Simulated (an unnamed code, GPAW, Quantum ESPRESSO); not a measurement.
# Monolayer T-GeI2: surface electronic structure, part 5 of 6

Aim: the bands that angle-resolved photoemission would see on monolayer T-GeI2, and the vacuum level. Spin–orbit coupling is left out of the bands unless a step names it.

unnamed code, Quantum ESPRESSO 7.5 and GPAW 26.7.0; DFT, LDA, plane-wave PAW, default files, scalar-relativistic (the session's first sound run).

So far. Step 4 (Layer-resolved bands, DOS and potential): The largest force component on a free atom is 0.091 eV/Å. The relaxation held a dispersion term that this run leaves out, so the two needn't agree; the term doesn't enter the levels.

## 8. Quantum ESPRESSO: bands

Level of this step: DFT, LDA, plane waves, ultrasoft GBRV pseudopotentials, scalar-relativistic (Quantum ESPRESSO).

The bands are solved at chosen points on the fixed potential, and their plane-wave coefficients give each state's share by layer.

Input file bands.in:

```
&control
  calculation = 'bands'
  prefix = 'pes'
  outdir = './tmp'
  pseudo_dir = './pp'
  verbosity = 'high'
/
&system
  ibrav = 0
  nat = 3
  ntyp = 2
  ecutwfc = 40.0
  ecutrho = 200.0
  occupations = 'smearing'
  nbnd = 22
  smearing = 'fd'
  degauss = 0.00147
/
&electrons
  conv_thr = 3e-09
  mixing_beta = 0.3
  electron_maxstep = 120
  mixing_mode = 'local-TF'
  diago_full_acc = .true.
/
ATOMIC_SPECIES
I 126.9045 i_lda_v1.uspp.F.UPF
Ge 72.6300 ge_lda_v1.4.uspp.F.UPF
CELL_PARAMETERS angstrom
 4.063760210 0.000000000 -0.000000000
 -2.031880105 3.519319577 -0.000000000
 -0.000000000 -0.000000000 18.395000000
ATOMIC_POSITIONS crystal
I 0.333333333 0.666666667 0.594769495
Ge -0.000000000 -0.000000000 0.500000000
I 0.666666667 0.333333333 0.405230505
K_POINTS crystal
48
 0.33333333 0.33333333 0.00000000 1
 0.31666667 0.31666667 0.00000000 1
 0.30000000 0.30000000 0.00000000 1
 0.28333333 0.28333333 0.00000000 1
 0.26666667 0.26666667 0.00000000 1
 0.25000000 0.25000000 0.00000000 1
 ! [... 40 more points ...]
 0.36666667 0.26666667 0.00000000 1
 0.35000000 0.30000000 0.00000000 1
```

Started as:

```bash
> OMP_NUM_THREADS=1 mpirun -n 8 pw.x -nk 8 -in bands.in > bands.out
```

What it wrote:

```text
[banner, memory and clock lines left out]
Program PWSCF v.7.5 starts

          URL

     Atomic positions and unit cell read from directory:
     ./tmp/pes.save/

     Message from routine setup:
     using ibrav=0 with symmetry is DISCOURAGED, use correct ibrav instead

     G-vector sticks info

     bravais-lattice index     =            0
     lattice parameter (alat)  =       7.6794  a.u.
     unit-cell volume          =    1775.3467 (a.u.)^3
     number of atoms/cell      =            3
     number of atomic types    =            2
     number of electrons       =        28.00
     number of Kohn-Sham states=           22
     kinetic-energy cutoff     =      40.0000  Ry
     charge density cutoff     =     200.0000  Ry
     Exchange-correlation=  SLA  PZ   NOGX NOGC
                           (   1   1   0   0   0   0   0)

     celldm(1)=   7.679394  celldm(2)=   0.000000  celldm(3)=   0.000000
     celldm(4)=   0.000000  celldm(5)=   0.000000  celldm(6)=   0.000000

     crystal axes: (cart. coord. in units of alat)
               a(1) = (   1.000000   0.000000  -0.000000 )
               a(2) = (  -0.500000   0.866025  -0.000000 )
               a(3) = (  -0.000000  -0.000000   4.526596 )

     reciprocal axes: (cart. coord. in units 2 pi/alat)
               b(1) = (  1.000000  0.577350  0.000000 )
               b(2) = (  0.000000  1.154701  0.000000 )
               b(3) = (  0.000000  0.000000  0.220917 )

     PseudoPot. # 1 for I  read from file:
     ./pp/i_lda_v1.uspp.F.UPF
     Pseudo is Ultrasoft + core correction, Zval =  7.0
     Generated by new atomic code, or converted to UPF format
     Using radial grid of  893 points,  6 beta functions with:
                l(1) =   0
                l(2) =   0
                l(3) =   1
                l(4) =   1
                l(5) =   2
                l(6) =   2
     Q(r) pseudized with  8 coefficients,  rinner =    1.500   1.500   1.500
                                                       1.500   1.500

     PseudoPot. # 2 for Ge read from file:
     ./pp/ge_lda_v1.4.uspp.F.UPF
     Pseudo is Ultrasoft + core correction, Zval = 14.0
     Generated by new atomic code, or converted to UPF format
     Using radial grid of  873 points,  6 beta functions with:
                l(1) =   0
                l(2) =   0
                l(3) =   1
                l(4) =   1
                l(5) =   2
                l(6) =   2
     Q(r) pseudized with  8 coefficients,  rinner =    1.400   1.400   1.400
                                                       1.400   1.400

     atomic species   valence    mass     pseudopotential
     I                 7.00   126.90450     I ( 1.00)
     Ge               14.00    72.63000     Ge( 1.00)

     12 Sym. Ops., with inversion, found

                                    s                        frac. trans.

      isym =  1     identity

 cryst.   s( 1) = (     1          0          0      )
                  (     0          1          0      )
                  (     0          0          1      )

 cart.    s( 1) = (  1.0000000  0.0000000  0.0000000 )
                  (  0.0000000  1.0000000  0.0000000 )
                  (  0.0000000  0.0000000  1.0000000 )

      isym =  2     180 deg rotation - cart. axis [1,0,0]

 cryst.   s( 2) = (     1          0          0      )
                  (    -1         -1          0      )
                  (     0          0         -1      )

 cart.    s( 2) = (  1.0000000  0.0000000  0.0000000 )
                  (  0.0000000 -1.0000000  0.0000000 )
                  (  0.0000000  0.0000000 -1.0000000 )

      isym =  3     120 deg rotation - cryst. axis [0,0,1]

 cryst.   s( 3) = (     0          1          0      )
                  (    -1         -1          0      )
                  (     0          0          1      )

 cart.    s( 3) = ( -0.5000000 -0.8660254  0.0000000 )
                  (  0.8660254 -0.5000000  0.0000000 )
                  (  0.0000000  0.0000000  1.0000000 )

      isym =  4     120 deg rotation - cryst. axis [0,0,-1]

 cryst.   s( 4) = (    -1         -1          0      )
                  (     1          0          0      )
                  (     0          0          1      )

 cart.    s( 4) = ( -0.5000000  0.8660254  0.0000000 )
                  ( -0.8660254 -0.5000000  0.0000000 )
                  (  0.0000000  0.0000000  1.0000000 )

      isym =  5     180 deg rotation - cryst. axis [0,1,0]

 cryst.   s( 5) = (    -1         -1          0      )
[...]
cart.    s( 5) = ( -0.5000000 -0.8660254  0.0000000 )
[...]
isym =  6     180 deg rotation - cryst. axis [1,1,0]

 cryst.   s( 6) = (     0          1          0      )
[...]
cart.    s( 6) = ( -0.5000000  0.8660254  0.0000000 )
[...]
isym =  7     inversion

 cryst.   s( 7) = (    -1          0          0      )
[...]
cart.    s( 7) = ( -1.0000000  0.0000000  0.0000000 )
[...]
isym =  8     inv. 180 deg rotation - cart. axis [1,0,0]

 cryst.   s( 8) = (    -1          0          0      )
[...]
cart.    s( 8) = ( -1.0000000  0.0000000  0.0000000 )
[...]
isym =  9     inv. 120 deg rotation - cryst. axis [0,0,1]

 cryst.   s( 9) = (     0         -1          0      )
[...]
cart.    s( 9) = (  0.5000000  0.8660254  0.0000000 )
[...]
isym = 10     inv. 120 deg rotation - cryst. axis [0,0,-1]

 cryst.   s(10) = (     1          1          0      )
[...]
cart.    s(10) = (  0.5000000 -0.8660254  0.0000000 )
[...]
isym = 11     inv. 180 deg rotation - cryst. axis [0,1,0]

 cryst.   s(11) = (     1          1          0      )
                  (     0         -1          0      )
                  (     0          0          1      )

 cart.    s(11) = (  0.5000000  0.8660254  0.0000000 )
                  (  0.8660254 -0.5000000  0.0000000 )
                  (  0.0000000  0.0000000  1.0000000 )

      isym = 12     inv. 180 deg rotation - cryst. axis [1,1,0]

 cryst.   s(12) = (     0         -1          0      )
                  (    -1          0          0      )
                  (     0          0          1      )

 cart.    s(12) = (  0.5000000 -0.8660254  0.0000000 )
                  ( -0.8660254 -0.5000000  0.0000000 )
                  (  0.0000000  0.0000000  1.0000000 )

   Cartesian axes

     site n.     atom                  positions (alat units)
         1        I      tau(   1) = (  -0.0000000   0.5773503   2.6922811  )
[...]
k(   10) = (   0.1833333   0.3175426   0.0000000), wk =   0.0416667
        k(   11) = (   0.1666667   0.2886751   0.0000000), wk =   0.0416667
        k(   12) = (   0.1500000   0.2598076   0.0000000), wk =   0.0416667
        k(   13) = (   0.1333333   0.2309401   0.0000000), wk =   0.0416667
        k(   14) = (   0.1166667   0.2020726   0.0000000), wk =   0.0416667
        k(   15) = (   0.1000000   0.1732051   0.0000000), wk =   0.0416667
        k(   16) = (   0.0833333   0.1443376   0.0000000), wk =   0.0416667
[...]
cryst. coord.
[...]
k(   41) = (   0.4666667   0.0666667   0.0000000), wk =   0.0416667
        k(   42) = (   0.4500000   0.1000000   0.0000000), wk =   0.0416667
        k(   43) = (   0.4333333   0.1333333   0.0000000), wk =   0.0416667
        k(   44) = (   0.4166667   0.1666667   0.0000000), wk =   0.0416667
        k(   45) = (   0.4000000   0.2000000   0.0000000), wk =   0.0416667
        k(   46) = (   0.3833333   0.2333333   0.0000000), wk =   0.0416667
        k(   47) = (   0.3666667   0.2666667   0.0000000), wk =   0.0416667
        k(   48) = (   0.3500000   0.3000000   0.0000000), wk =   0.0416667

     Dense  grid:    84769 G-vectors     FFT dimensions: (  36,  36, 160)

     Smooth grid:    60775 G-vectors     FFT dimensions: (  32,  32, 144)

     Check: negative core charge=   -0.000002

     The potential is recalculated from file :
     ./tmp/pes.save/charge-density

     negative rho (up, down):  6.698E-05 0.000E+00
     Starting wfcs are   17 randomized atomic wfcs +    5 random wfcs

     Band Structure Calculation
     Davidson diagonalization with overlap

     Computing kpt #:     1  of     6 on this pool

     Computing kpt #:     2  of     6 on this pool

     Computing kpt #:     3  of     6 on this pool

     Computing kpt #:     4  of     6 on this pool

     Computing kpt #:     5  of     6 on this pool

     Computing kpt #:     6  of     6 on this pool

     ethr =  1.07E-11,  avg # of iterations = 64.2

     End of band structure calculation

          k = 0.3333 0.5774 0.0000 (  7578 PWs)   bands (ev):

   -26.0698 -26.0698 -26.0572 -26.0570 -26.0570 -13.8756 -13.8756  -9.7703
    -5.6837  -5.6837  -5.4560  -3.6002  -3.6002  -2.2964   1.6439   1.6439
     2.2940   5.2983   5.8352   5.8352   5.9341   6.3216

          k = 0.3167 0.5485 0.0000 (  7574 PWs)   bands (ev):

   -26.0702 -26.0695 -26.0573 -26.0572 -26.0567 -13.9020 -13.8580  -9.7647
    -5.7249  -5.6798  -5.3865  -3.6644  -3.5406  -2.2888   1.5485   1.7326
     2.2869   5.2033   5.5771   5.8832   5.9693   6.3866

          k = 0.3000 0.5196 0.0000 (  7578 PWs)   bands (ev):

   -26.0705 -26.0691 -26.0574 -26.0574 -26.0564 -13.9415 -13.8463  -9.7458
    -5.7955  -5.6471  -5.2519  -3.7408  -3.4761  -2.2651   1.4438   1.8196
     2.2678   5.0494   5.2874   5.7250   5.9880   6.4674

          k = 0.2833 0.4907 0.0000 (  7584 PWs)   bands (ev):

   -26.0707 -26.0688 -26.0577 -26.0575 -26.0561 -13.9944 -13.8416  -9.7115
    -5.8461  -5.5912  -5.0982  -3.8182  -3.4125  -2.2272   1.3418   1.8964
     2.2372   4.9018   5.0118   5.5257   5.9753   6.4671

          k = 0.2667 0.4619 0.0000 (  7598 PWs)   bands (ev):

   -26.0709 -26.0685 -26.0578 -26.0577 -26.0560 -14.0603 -13.8448  -9.6610
    -5.8654  -5.5191  -4.9356  -3.8839  -3.3546  -2.1791   1.2526   1.9545
     2.1952   4.7589   4.7772   5.3268   5.8975   6.3153

          k = 0.2500 0.4330 0.0000 (  7600 PWs)   bands (ev):

   -26.0710 -26.0683 -26.0580 -26.0578 -26.0559 -14.1377 -13.8562  -9.5950
    -5.8491  -5.4385  -4.7686  -3.9251  -3.3059  -2.1252   1.1830   1.9861
     2.1432   4.5322   4.6824   5.1396   5.7373   6.0672

          k = 0.2333 0.4041 0.0000 (  7600 PWs)   bands (ev):

   -26.0710 -26.0680 -26.0581 -26.0580 -26.0558 -14.2244 -13.8757  -9.5158
    -5.7958  -5.3566  -4.6007  -3.9305  -3.2688  -2.0691   1.1360   1.9849
     2.0840   4.3337   4.6195   4.9655   5.5318   5.8484

          k = 0.2167 0.3753 0.0000 (  7592 PWs)   bands (ev):

   -26.0710 -26.0678 -26.0583 -26.0581 -26.0559 -14.3179 -13.9026  -9.4269
    -5.7050  -5.2777  -4.4358  -3.8933  -3.2436  -2.0135   1.1102   1.9478
     2.0225   4.1647   4.5848   4.8037   5.3158   5.6613

          k = 0.2000 0.3464 0.0000 (  7578 PWs)   bands (ev):

[...]
1.9643   4.0256   4.5446   4.6812   5.1066   5.5005

          k = 0.1833 0.3175 0.0000 (  7570 PWs)   bands (ev):

[...]
1.9149   3.9154   4.4153   4.6760   4.9145   5.3527

          k = 0.1667 0.2887 0.0000 (  7572 PWs)   bands (ev):

[...]
1.8761   3.8312   4.2502   4.7307   4.7488   5.2069

          k = 0.1500 0.2598 0.0000 (  7572 PWs)   bands (ev):

[...]
1.8422   3.7672   4.0819   4.6208   4.8019   5.0659

          k = 0.1333 0.2309 0.0000 (  7569 PWs)   bands (ev):

[...]
1.7972   3.7156   3.9183   4.5443   4.8173   4.9900

          k = 0.1167 0.2021 0.0000 (  7573 PWs)   bands (ev):

[...]
1.7197   3.6703   3.7632   4.5315   4.7032   5.0422

          k = 0.1000 0.1732 0.0000 (  7593 PWs)   bands (ev):

[...]
1.5941   3.6192   3.6297   4.5656   4.5863   5.1044

          k = 0.0833 0.1443 0.0000 (  7599 PWs)   bands (ev):

[...]
1.4228   3.4886   3.5950   4.4355   4.7036   5.1351

[...]
k = 0.4667 0.3464 0.0000 (  7568 PWs)   bands (ev):

[...]
1.7414   2.9587   5.6478   5.7537   5.9406   6.2283

          k = 0.4500 0.3753 0.0000 (  7590 PWs)   bands (ev):

[...]
1.7544   3.1121   5.6713   5.8052   6.0435   6.1324

          k = 0.4333 0.4041 0.0000 (  7582 PWs)   bands (ev):

[...]
1.7703   3.3234   5.6880   5.8538   6.0173   6.1755

          k = 0.4167 0.4330 0.0000 (  7570 PWs)   bands (ev):

[...]
1.8264   3.5925   5.6733   5.8965   5.9497   6.3117

          k = 0.4000 0.4619 0.0000 (  7582 PWs)   bands (ev):

   -26.0713 -26.0682 -26.0586 -26.0568 -26.0560 -13.9758 -13.8687  -9.7262
    -6.0516  -5.3513  -4.9987  -3.6370  -3.5372  -2.3127   1.4455   1.7903
     2.0170   3.9179   5.6402   5.9233   5.9524   6.4258

          k = 0.3833 0.4907 0.0000 (  7598 PWs)   bands (ev):

   -26.0710 -26.0686 -26.0582 -26.0568 -26.0562 -13.9494 -13.8601  -9.7407
    -5.9580  -5.4878  -5.1227  -3.6763  -3.5283  -2.2835   1.4552   1.7880
     2.1599   4.2942   5.6450   5.9150   5.9840   6.4836

          k = 0.3667 0.5196 0.0000 (  7582 PWs)   bands (ev):

   -26.0706 -26.0690 -26.0578 -26.0569 -26.0565 -13.9229 -13.8568  -9.7549
    -5.8546  -5.5894  -5.2598  -3.6770  -3.5327  -2.2816   1.4965   1.7662
     2.2453   4.7072   5.7079   5.8548   6.0143   6.4637

          k = 0.3500 0.5485 0.0000 (  7578 PWs)   bands (ev):

   -26.0702 -26.0695 -26.0574 -26.0570 -26.0567 -13.8978 -13.8612  -9.7659
    -5.7496  -5.6544  -5.3883  -3.6484  -3.5557  -2.2908   1.5623   1.7185
     2.2842   5.1089   5.7724   5.8067   6.0136   6.3900

     XML data file, pseudopotentials, collected wavefunctions

```

A(k,E), total over k along the path and E. Zero: valence-band maximum.

Ten even steps from '0' (0.0 eV⁻¹) to '9' (5.3 eV⁻¹), each cell a mean:
```
000000000000000000000233300000
234431000000000000000000000232
542235543100000034566766678556
013333355432225632232233231110
000000001466465332100000000000
000000000001210000000000000000
000000000000000000000000000000
000000000000000000000000000000
000000000000000000000000000000
001223323322022233100000000000
222000000013742221232000022322
000011236658985212335566510000
543323531152024653333332367665
013334335842224544332100000000
000231024100000021333444420000
023223540000000013101222245320
874443100000000000220000000258
012100000000000000002221233220
000000000000000000000001000000
000000000000000000000000000000
000000000000000000000000000000
000000000000000000000000000000
```
Columns: k along the path (Å⁻¹) from 0 to 2.44; rows upwards: E (eV) from -6.59 to 4.72.

Peaks of A(k,E) at the labelled points: for each region the eleven nearest the zero at most, each over 6 % of that point's highest, and the highest may be left out; weight and spread sum the levels within three half widths or 0.3 eV, so near peaks share levels. Peaks of the spectral function, the first 40 of 61 rows:

| point | weight on | E (eV) | A (1/eV) | weight near the peak | rms spread of levels (eV) |
| --- | --- | --- | --- | --- | --- |
| K | total | -3.93 | 12.69 | 3 | 0.107 |
| K | total | -3.69 | 6.9 | 3 | 0.107 |
| K | total | -1.83 | 12.4 | 2 | 0 |
| K | total | -0.53 | 6.339 | 1 | 0 |
| K | total | 3.41 | 12.68 | 2 | 0 |
| K | total | 4.05 | 6.363 | 1 | 0 |
| K | top | -3.93 | 3.359 | 0.861 | 0.111 |
| K | top | -3.69 | 2.266 | 0.861 | 0.111 |
| K | top | -1.83 | 4.271 | 0.689 | 0 |
| K | top | -0.53 | 2.328 | 0.367 | 0 |
| K | top | 3.41 | 2.747 | 0.433 | 0 |
| K | top | 4.05 | 1.596 | 0.251 | 0 |
| K | middle | -3.93 | 4.315 | 0.845 | 0.088 |
| K | middle | -3.69 | 1.187 | 0.845 | 0.088 |
| K | middle | -1.83 | 2.243 | 0.361 | 0 |
| K | middle | -0.53 | 1.353 | 0.213 | 0 |
| K | middle | 3.41 | 6.145 | 0.97 | 0 |
| K | middle | 4.05 | 2.072 | 0.324 | 0 |
| Γ | total | -2.13 | 6.369 | 1 | 0 |
| Γ | total | -1.21 | 13.16 | 4 | 0.136 |
| Γ | total | -0.95 | 12.94 | 4 | 0.136 |
| Γ | total | -0.57 | 6.682 | 1 | 0 |
| Γ | total | 2.09 | 6.375 | 1 | 0 |
| Γ | total | 2.67 | 12.7 | 2 | 0 |
| Γ | top | -2.13 | 1.961 | 0.308 | 0 |
| Γ | top | -1.21 | 4.192 | 1.38 | 0.136 |
| Γ | top | -0.95 | 4.784 | 1.38 | 0.136 |
| Γ | top | -0.57 | 1.502 | 0.218 | 0 |
| Γ | top | 2.09 | 1.27 | 0.2 | 0 |
| Γ | top | 2.67 | 1.965 | 0.309 | 0 |
| Γ | middle | -2.13 | 1.401 | 0.22 | 0 |
| Γ | middle | -1.21 | 2.929 | 0.685 | 0.129 |
| Γ | middle | -0.95 | 1.594 | 0.685 | 0.129 |
| Γ | middle | -0.57 | 2.471 | 0.381 | 0 |
| Γ | middle | 2.09 | 2.318 | 0.361 | 0 |
| Γ | middle | 2.67 | 7.537 | 1.19 | 0 |
| M | total | -4.57 | 6.154 | 1 | 0 |
| M | total | -3.01 | 6.361 | 1 | 0 |
| M | total | -2.63 | 6.528 | 1 | 0 |
| M | total | -1.87 | 6.405 | 1 | 0 |

Levels are drawn here with a half width of 0.05 eV, so heights of A(k,E) don't compare between steps with other widths.

(Continued in part 6 of 6.)

[Logs are printed without paths, hosts, clocks, repeated set-up lines and the standing remarks that a program may print on its own settings, such as how far it seeks lower states.]

[Hosts, paths, dates, database ids (printed as entryN), source tags and the programs' standing remarks are cut or masked in the printed files.]

[Maps of the electrostatic potential energy from the unnamed code leave out the sawtooth potential of an applied field or a dipole correction, so their vacuum need not be flat; work functions include it.]
